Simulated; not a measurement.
# Charge state +1 of V_O (site 2) in TiAl2O5 (Cmcm), part 2 of 2

How does the lattice of TiAl2O5 (Cmcm) respond to V_O (site 2) at charge +1, and which states lie at the filling edge? The model is a cell of 96 host atoms with 1 O taken out.

Plane-wave PAW DFT, PBEsol; relaxation and single points of a defect supercell at fixed charge in a uniform background.

So far: Set-up; Geometry, PBEsol.

## 3. Single point on the relaxed structure

Level of this step: plane-wave PAW DFT, PBEsol; single point of a charged defect supercell on the structure relaxed with PBEsol.

This run also reports how far each state near the gap is spread, and the spin density at the nuclei.

The input, qp1_M1.point/input.yaml:

```yaml
crystal:
  checkpoint: "../qp1_M1.relax_smeared.run"
  host: checkpoint
total_charge: 1
basis:
  ecutwfc: 420
  xc_grid: 2
hamiltonian:
  xc: pbesol
kpoints:
  mp_grid: { grid: [1, 1, 1] }
magnetization:
  spin_polarized: true
  initial_magnetization: 1
  spin_locking: { lock_magnetization: hard }
scf:
  occupations: { method: fermi_dirac, width: 0.01 }
  max_iter: 80
output:
  forces: true
  eigenvalues: true
  charged_corrections:
    epsilon: [4.04, 4.01, 4.42]
    static_epsilon: [10.47, 9.5, 23.16]
    defect_position: [0.395883, 0.687649, 0.433257]
  eigenstates: { localisation: true }
  populations: true
  efg: {}
  band_densities: [{ bands: [v1, v1] }, { bands: [c1, c1] }]
  write_density: true
  write_potential: true
  volumetric_format: npy
  elf: true
checkpoint:
  read: "../qp1_M1.relax_smeared.run"
  write: "../qp1_M1.point.run"
  compress: false
  write_wavefunctions: false
  write_every: 100000
```

The run is started by

```
dft run input.yaml --threads 4 --pin off --max-ram 7536MiB --backend cpu --events-out ev --progress --plain --runs-dir out
```

Numbers of over 12 decimals in the logs are rounded to 6 here.

The log of the run:

```text
[...]
crystal.checkpoint: the structure is that of <dir>, a `relax` run, at its step 6: its result, under pbesol at a charge of 1 e; 95 atoms read, 0 with a starting moment; crystal.structure_sha256 for this input is
[...]
Crystal: 95 atoms, lattice volume = 975.729 Å³
Basis set: ecut = 420 eV, 19047 PW (Γ), exchange–correlation on 150×144×144 points (8 copies of the dense FFT grid, shifted against one another)
Bands: 380, of which v1, the nominal top of the filled ones, is band 285 counted from 1 (284 counted from 0)
Symmetry: 1 space group operations
[...]
k-points: 1
[...]
Stability of the state it starts from, as read at its close in the collinear treatment: not read negative (Ritz values of 1 − χ₀K, real part plus size of imaginary part, from 1.1 to 1.2, by its mixing steps under no symmetry); [...]
Starting moments: Σ|m| = 1 μB on 95 of 95 sites; this step starts from the density that it was given
[...]
SCF iter   1: F=—  HF=-75514.208935 eV  |F-HF|=—  |Δ(HF+E_count)|=         —  Δρ=5.17e-7 (↑4.90e-7 ↓5.17e-7)  dr2=1.04e-8  dr2_m=1.82e-10  M=1.000 μB ∫|m|=1.060 μB  β_m=0.30  ethr=5.73e-12  ⟨swp⟩=4.5  Hψ=1901  notcnv=0
[...]
SCF iter   2: F=-75514.208935 eV  HF=-75514.208935 eV  |F-HF|=1.88e-9  |Δ(HF+E_count)|=  8.73e-11  Δρ=2.49e-7 (↑2.49e-7 ↓2.29e-7)  dr2=1.96e-9  dr2_m=1.58e-10  M=1.000 μB ∫|m|=1.060 μB  ethr=1.82e-12  ⟨swp⟩=6.0  Hψ=3320  notcnv=0
SCF 1 converged in 2 iterations: F = -75514.208935 eV  dr2 = 1.96e-9
[...]
SCF converged after 2 iterations
[...]
Magnetization: 1.0000 μB (285.0000 up, 284.0000 down)
Absolute magnetization: 1.0621 μB (∫|ρ↑−ρ↓|, with the PAW one-centre terms)
[...]
Per-site moments (μB) at R_I (Å): [(0.011941, 0.756935), (0.00214944, 0.755006), (-1.5700964603381085e-6, 0.759689), [... 92 left out ...]
Free energy (F): -75514.208935 eV
[...]
Internal energy: -75514.208935 eV  (E = F + TS)
E sigma→0 (E₀):  -75514.208935 eV
Fermi energy:    9.530211 (↑ 9.530780, ↓ 8.265244) eV
[...]
--- Forces (eV/Å), atoms counted from 1 ---
  atom   1  Ti     0.00124234     0.00209901    -0.00123801
  atom   2  Ti    -0.00059430    -0.00013384    -0.00041032
  [... 19 atoms left out ...]
  atom  22  Al    -0.00202769    -0.00101999     0.00056884
  [... 2 atoms left out ...]
  atom  25  O     -0.00095010    -0.00065347     0.00049829
  [... 3 atoms left out ...]
  atom  29  O      0.00117953     0.00100423     0.00003602
  [... 19 atoms left out ...]
  atom  49  Ti     0.00434836     0.00059344    -0.00277905
  [... 3 atoms left out ...]
  atom  53  Al    -0.00057926    -0.00142043    -0.00186079
  atom  54  Al    -0.00406000     0.00056123    -0.00035633
  [... 2 atoms left out ...]
  atom  57  O      0.00169420     0.00066097     0.00078887
  [... 2 atoms left out ...]
  atom  60  O      0.00495090     0.00202203     0.00179529
  [... 1 atom left out ...]
  atom  62  O     -0.00243908    -0.00418542     0.00390572
  atom  63  O      0.00162095     0.00098595    -0.00057882
  [... 32 atoms left out ...]
  max |Σ_I F_I| component: 2.46e-5 eV/Å
--- PAW observables at the nuclei: V_zz in 10²¹ V/m², potentials from the cell's mean, atoms counted from 1 ---
  [... 42 lines on atoms farther from the defect left out ...]
  atom  22  Al V_zz =    -1.938559   η = 0.9449   by run symmetry: allowed
            electrostatic potential = -1229.643497 V   contact ρ = 10037.694527 e/Å³   contact ρ_s (e/Å³): all electrons +0.569102, valence +0.580003
  [... 4 lines on atoms farther from the defect left out ...]
  atom  25  O  V_zz =    +3.182037   η = 0.8961   by run symmetry: allowed
[...]
atom  29  O  V_zz =    -3.086916   η = 0.7031   by run symmetry: allowed
[...]
atom  49  Ti V_zz =    -3.595744   η = 0.2936   by run symmetry: allowed
[...]
atom  53  Al V_zz =    +1.532321   η = 0.9272   by run symmetry: allowed
[...]
atom  54  Al V_zz =    -1.893132   η = 0.9309   by run symmetry: allowed
[...]
atom  57  O  V_zz =    +3.211176   η = 0.9017   by run symmetry: allowed
[...]
atom  60  O  V_zz =    -3.088075   η = 0.6843   by run symmetry: allowed
[...]
atom  62  O  V_zz =    +2.230053   η = 0.6856   by run symmetry: allowed
[...]
atom  63  O  V_zz =    +0.834647   η = 0.7573   by run symmetry: allowed
[...]
F Makov-Payne    = n/a  (the rows are of the electrons' constant alone; dft place-levels tells what screens the charge)
[...]
--- Band table (eV) ---
[...]
--- Löwdin populations: 95 sites ---
  site symbol       q [e]    m [muB]
     0     Ti     10.5599     0.0191
     1     Ti     10.5599     0.0037
  [... 19 atoms left out ...]
    21     Al      1.8619     0.1634
  [... 2 atoms left out ...]
    24      O      6.7828     0.0246
  [... 3 atoms left out ...]
    28      O      6.6633     0.0113
  [... 19 atoms left out ...]
    48     Ti     10.6324     0.1849
  [... 3 atoms left out ...]
    52     Al      1.7894     0.0546
    53     Al      1.8695     0.1728
  [... 2 atoms left out ...]
    56      O      6.7829     0.0254
  [... 2 atoms left out ...]
    59      O      6.6623     0.0126
  [... 1 atom left out ...]
    61      O      6.6653     0.0184
    62      O      6.6679     0.0001
  [... 32 atoms left out ...]
  spilling = 0.006256 (of n_electrons = 569.000000)
--- Band densities, each state counted as filled ---
  window                                       electrons  max residual (eV)  cut levels
  bands: [v1, v1]                    1.000000 + 1.000000             2.2e-5           0
  bands: [c1, c1]                    1.000000 + 1.000000             3.4e-5           0
```

It took 20 s on 4 threads of Intel Xeon Platinum 8488C (Sapphire Rapids), shared host; peak memory 2.2 GiB.

From eigenstates.tsv, first k-point; energies on the run's zero. The participation number counts the atoms that a state is spread over, of 95; bands count from 0.

| spin | band | energy (eV) | occupation | participation | largest share on | share |
| --- | --- | --- | --- | --- | --- | --- |
| down | 278 | 6.388 | 1.00 | 34.1 | O70 | 0.06 |
| down | 279 | 6.397 | 1.00 | 33.9 | O7 | 0.07 |
| down | 280 | 6.428 | 1.00 | 46.4 | O79 | 0.04 |
| down | 281 | 6.456 | 1.00 | 45.8 | O44 | 0.04 |
| down | 282 | 6.479 | 1.00 | 42.5 | O78 | 0.04 |
| down | 283 | 6.725 | 1.00 | 51.1 | O74 | 0.03 |
| down | 284 | 9.806 | 0.00 | 18.1 | Ti81 | 0.09 |
| down | 285 | 9.966 | 0.00 | 16.6 | Ti49 | 0.14 |
| down | 286 | 10.021 | 0.00 | 14.8 | Ti81 | 0.13 |
| down | 287 | 10.060 | 0.00 | 10.1 | Ti34 | 0.19 |
| down | 288 | 10.073 | 0.00 | 11.8 | Ti17 | 0.15 |
| up | 279 | 6.395 | 1.00 | 32.1 | O7 | 0.07 |
| up | 280 | 6.424 | 1.00 | 46.4 | O79 | 0.04 |
| up | 281 | 6.454 | 1.00 | 46.2 | O44 | 0.04 |
| up | 282 | 6.477 | 1.00 | 42.5 | O78 | 0.04 |
| up | 283 | 6.722 | 1.00 | 50.7 | O74 | 0.03 |
| up | 284 | 9.277 | 1.00 | 13.3 | Ti49 | 0.16 |
| up | 285 | 9.785 | 0.00 | 18.4 | Ti81 | 0.08 |
| up | 286 | 9.991 | 0.00 | 12.0 | Ti17 | 0.14 |
| up | 287 | 10.040 | 0.00 | 9.5 | Ti1 | 0.20 |
| up | 288 | 10.053 | 0.00 | 9.0 | Ti34 | 0.21 |
| up | 289 | 10.101 | 0.00 | 10.3 | Ti18 | 0.19 |

Under PBEsol at the zone centre alone, the highest filled state is spin up, spread over 13 of 95 atoms, and the lowest empty one, 0.51 eV above it, is spin up, spread over 18 of 95 atoms.

Valence electrons by atom (Löwdin), nearest atoms first, with the excess over far atoms of the same element, which can also hold differences between inequivalent host sites (the log counts sites from 0):

| atom | distance from the centre (Å) | electrons | excess |
| --- | --- | --- | --- |
| Al54 | 1.96 | 1.870 | 0.097 |
| Al22 | 1.97 | 1.862 | 0.090 |
| Al53 | 2.16 | 1.789 | 0.017 |
| Ti49 | 2.19 | 10.632 | 0.071 |
| O25 | 2.36 | 6.783 | 0.072 |
| O57 | 2.37 | 6.783 | 0.072 |
| O29 | 2.46 | 6.663 | -0.047 |
| O60 | 2.46 | 6.662 | -0.048 |

The largest moments in the atoms' spheres: Ti49 0.08, Ti50 0.02, O57 0.02, Ti18 0.02, O25 0.02, Ti80 0.02 μB.

Isotropic hyperfine couplings from the contact spin densities (Fermi contact term with core polarisation, no dipolar part), the largest:

| atom | isotope | distance from the centre (Å) | contact spin density (e/Å³) | A (MHz) |
| --- | --- | --- | --- | --- |
| Al54 | 27Al | 1.96 | 0.646 | 111.5 |
| Al22 | 27Al | 1.97 | 0.569 | 98.3 |
| O25 | 17O | 2.36 | 0.342 | -30.7 |
| O57 | 17O | 2.37 | 0.333 | -29.9 |
| O60 | 17O | 2.46 | 0.274 | -24.6 |
| O29 | 17O | 2.46 | 0.260 | -23.4 |
| O58 | 17O | 3.97 | 0.225 | -20.2 |
| Al36 | 27Al | 5.62 | 0.112 | 19.4 |
| Al38 | 27Al | 4.25 | 0.0850 | 14.7 |
| O47 | 17O | 2.84 | 0.134 | -12.1 |

Spin density in the ac plane at fractional y = 0.688, through the centre, with atoms of Ti and O and Al within 0.45 Å of it.

Ten even steps from '0' (-0.002 e/Å³) to '9' (0.079 e/Å³), each cell a mean:
```
000000000000000000000000000000
000000000000000000000000000000
000000000000000000000000000000
000000000000000000000000000000
000001310000000003200000000000
000000220000000023100000000000
000000131000000132000000000000
000000011000000120000000000000
000000000000000000000000000000
000000000001100000000000000000
000000000112221000000000000000
000000001345543100000000000000
000000003678876410000000000000
000000014799998510000000000000
000000003689987410000000000000
000000000256753100000000000000
000000120023321012000000000000
000000120000000022000000000000
000000000000000000000000000000
000000000000000000000000000000
000000000000000000000000000000
000000000000000000000000000000
000000000000000000000000000000
000000000000000000000000000000
```
Columns run along a (10.8 Å), rows up along c (9.6 Å). Atoms in or near the plane, at fractional coordinates: Ti at (0.23, 0.75), O at (0.06, 0.07), O at (0.06, 0.44), O at (0.25, 0.26), Ti at (0.56, 0.75), Al at (0.55, 0.05), O at (0.40, 0.07), O at (0.57, 0.26), Ti at (0.90, 0.75), Al at (0.88, 0.06), Al at (0.88, 0.45), O at (0.73, 0.07), O at (0.73, 0.44).

Valence density in the ac plane at fractional y = 0.688, through the centre, with atoms of Ti and O and Al within 0.45 Å of it. It is the smooth field of the valence electrons, not physical close to the nuclei.

Values in e/Å³, 13 rows by 16 columns, each cell a mean:
```
0.2 0.2 0.2 0.2 0.2 0.2 0.3 0.2 0.2 0.2 0.2 0.2 0.2 0.2 0.3 0.2
0.1 0.1 0.1 0.3 0.2 0.1 0.1 0.1 0.2 0.3 0.1 0.1 0.1 0.2 0.3 0.2
0.4 0.5 0.6 4.5 2.9 0.3 0.5 0.4 3.2 4.3 0.6 0.5 0.4 1.5 5.0 1.4
0.6 0.8 0.9 6.2 4.1 0.4 0.6 0.5 4.5 6.0 0.8 0.7 0.5 2.3 7.1 2.1
0.1 0.2 0.1 0.5 0.3 0.1 0.1 0.1 0.4 0.5 0.1 0.2 0.1 0.2 0.5 0.2
0.1 0.2 0.1 0.3 0.2 0.1 0.0 0.1 0.2 0.3 0.1 0.2 0.1 0.2 0.2 0.2
1.9 2.3 0.4 0.2 0.2 0.1 0.1 0.1 0.2 0.2 0.5 2.4 1.7 0.3 0.2 0.3
3.4 4.2 0.6 0.1 0.1 0.1 0.1 0.1 0.1 0.1 0.7 4.4 3.1 0.4 0.1 0.4
0.4 0.5 0.3 0.8 0.6 0.1 0.1 0.2 0.6 0.7 0.3 0.5 0.4 0.3 0.5 0.3
0.1 0.1 0.4 2.5 1.9 0.2 0.1 0.2 1.9 2.4 0.3 0.1 0.1 0.7 2.4 0.7
0.3 0.3 0.2 0.7 0.6 0.2 0.3 0.2 0.6 0.7 0.2 0.3 0.3 0.4 1.0 0.4
2.4 3.6 0.6 0.1 0.2 1.3 4.0 1.2 0.2 0.2 0.7 3.7 2.2 0.3 0.2 0.3
2.3 3.5 0.6 0.1 0.2 1.3 4.0 1.2 0.2 0.1 0.7 3.6 2.1 0.3 0.1 0.3
```
Columns run along a (10.8 Å), rows up along c (9.6 Å). Atoms in or near the plane, at fractional coordinates: Ti at (0.23, 0.75), O at (0.06, 0.07), O at (0.06, 0.44), O at (0.25, 0.26), Ti at (0.56, 0.75), Al at (0.55, 0.05), O at (0.40, 0.07), O at (0.57, 0.26), Ti at (0.90, 0.75), Al at (0.88, 0.06), Al at (0.88, 0.45), O at (0.73, 0.07), O at (0.73, 0.44).

ELF in the ac plane at fractional y = 0.688, through the centre, with atoms of Ti and O and Al within 0.45 Å of it. It is the smooth field of the valence electrons, not physical close to the nuclei.

Ten even steps from '0' (0.01) to '9' (0.86), each cell a mean:
```
366411231136741122113664112211
011001221001100112100110011110
000000110000000011000000001100
123100110012310011001331001100
377513665137741466514774146651
599726326348862631635996263263
589725546248852554625886155462
266411452025530245203664024420
012100000001100000000111000000
000000111000000111100000001110
134201232111111222101342012210
688731243234432333126887311112
977971012468875310059879820016
955982001589986200079649930028
888851234468975433148989621115
477423787434433688413675226731
011127998620014899831111269973
000038999720015999951000489995
000027998510003899840000389985
144313785214421478412442148962
699841332369974233137997324522
976984002797698300279769820016
965883001796598300179659820017
899861111489985101148998510114
```
Columns run along a (10.8 Å), rows up along c (9.6 Å). Atoms in or near the plane, at fractional coordinates: Ti at (0.23, 0.75), O at (0.06, 0.07), O at (0.06, 0.44), O at (0.25, 0.26), Ti at (0.56, 0.75), Al at (0.55, 0.05), O at (0.40, 0.07), O at (0.57, 0.26), Ti at (0.90, 0.75), Al at (0.88, 0.06), Al at (0.88, 0.45), O at (0.73, 0.07), O at (0.73, 0.44).

From the caveats of place-levels on the PBEsol run of this state at the zone centre alone, each cut to its opening words:

- charge +1 (1 μB): it parts from the run at its places by a charge that spreads by about 2 Å along one vector (1.7 Å or more is wide), by the spins about the atoms, where the [...]
- charge +1 (1 μB): its only k-point is the zone centre, where a defect's energies can be off by tenths of an eV or more
- charge +1 (1 μB): flagged: stability check not made

## 4. Results

```json
{"charge": "+1", "total moment": "1.00 μB, locked in the input", "energy gained in the first finished relaxation of this state as set up": "1.76 eV, from the randomly displaced start", "largest displacement from the ideal sites": "0.16 Å", "atoms nearest to the centre": "Al 1.96, Al 1.97, Al 2.16, Ti 2.19, O 2.36, O 2.37 Å", "highest filled state at the first k-point": "spin up, spread over 13 of 95 atoms", "lowest empty state at the first k-point": "0.51 eV above it, spin up, spread over 18 of 95 atoms", "largest contact hyperfine coupling": "112 MHz (27Al, Al54)"}
```

What this shows: At charge +1 the cell relaxes by 1.76 eV from its start (a figure that depends in part on that start) in its first finished relaxation; after the last one (PBEsol) atoms stand up to 0.16 Å from the ideal sites; at the first k-point the highest filled state is spread over 13 of 95 atoms and the lowest empty one lies 0.51 eV above it. place-levels (PBEsol) holds charge +1 at 1 μB. The energy fell by 1.764 eV from the randomly displaced start; against the sites as typed, Al53 ends farthest off, by 0.16 Å, once the mean shift is taken out. Against a neutral run at the same places, place-levels reads the difference in charge as wide (1.98 Å where it is widest against the cell, wide from 1.67 Å); the carrier so read can be that of either run. What this leaves open: sampling at the zone centre alone can move energies of charged and open-shell states by tenths of an eV or more in cells of this size; PBEsol makes the gap too small and tends to spread out bound carriers.

[Logs are printed without paths, hosts, clocks, repeated set-up lines and the standing remarks that a program may print on its own settings, such as how far it seeks lower states.]

[Hosts, paths, dates, database ids (printed as entryN), source tags and the programs' standing remarks are cut or masked in the printed files.]

[A defect's name tells the site on which it was built; relaxed atoms can leave that site.]

[For some hosts the program warned that the k-mesh of the response run may be too coarse for force constants and the static dielectric constant; such warnings are not shown here.]
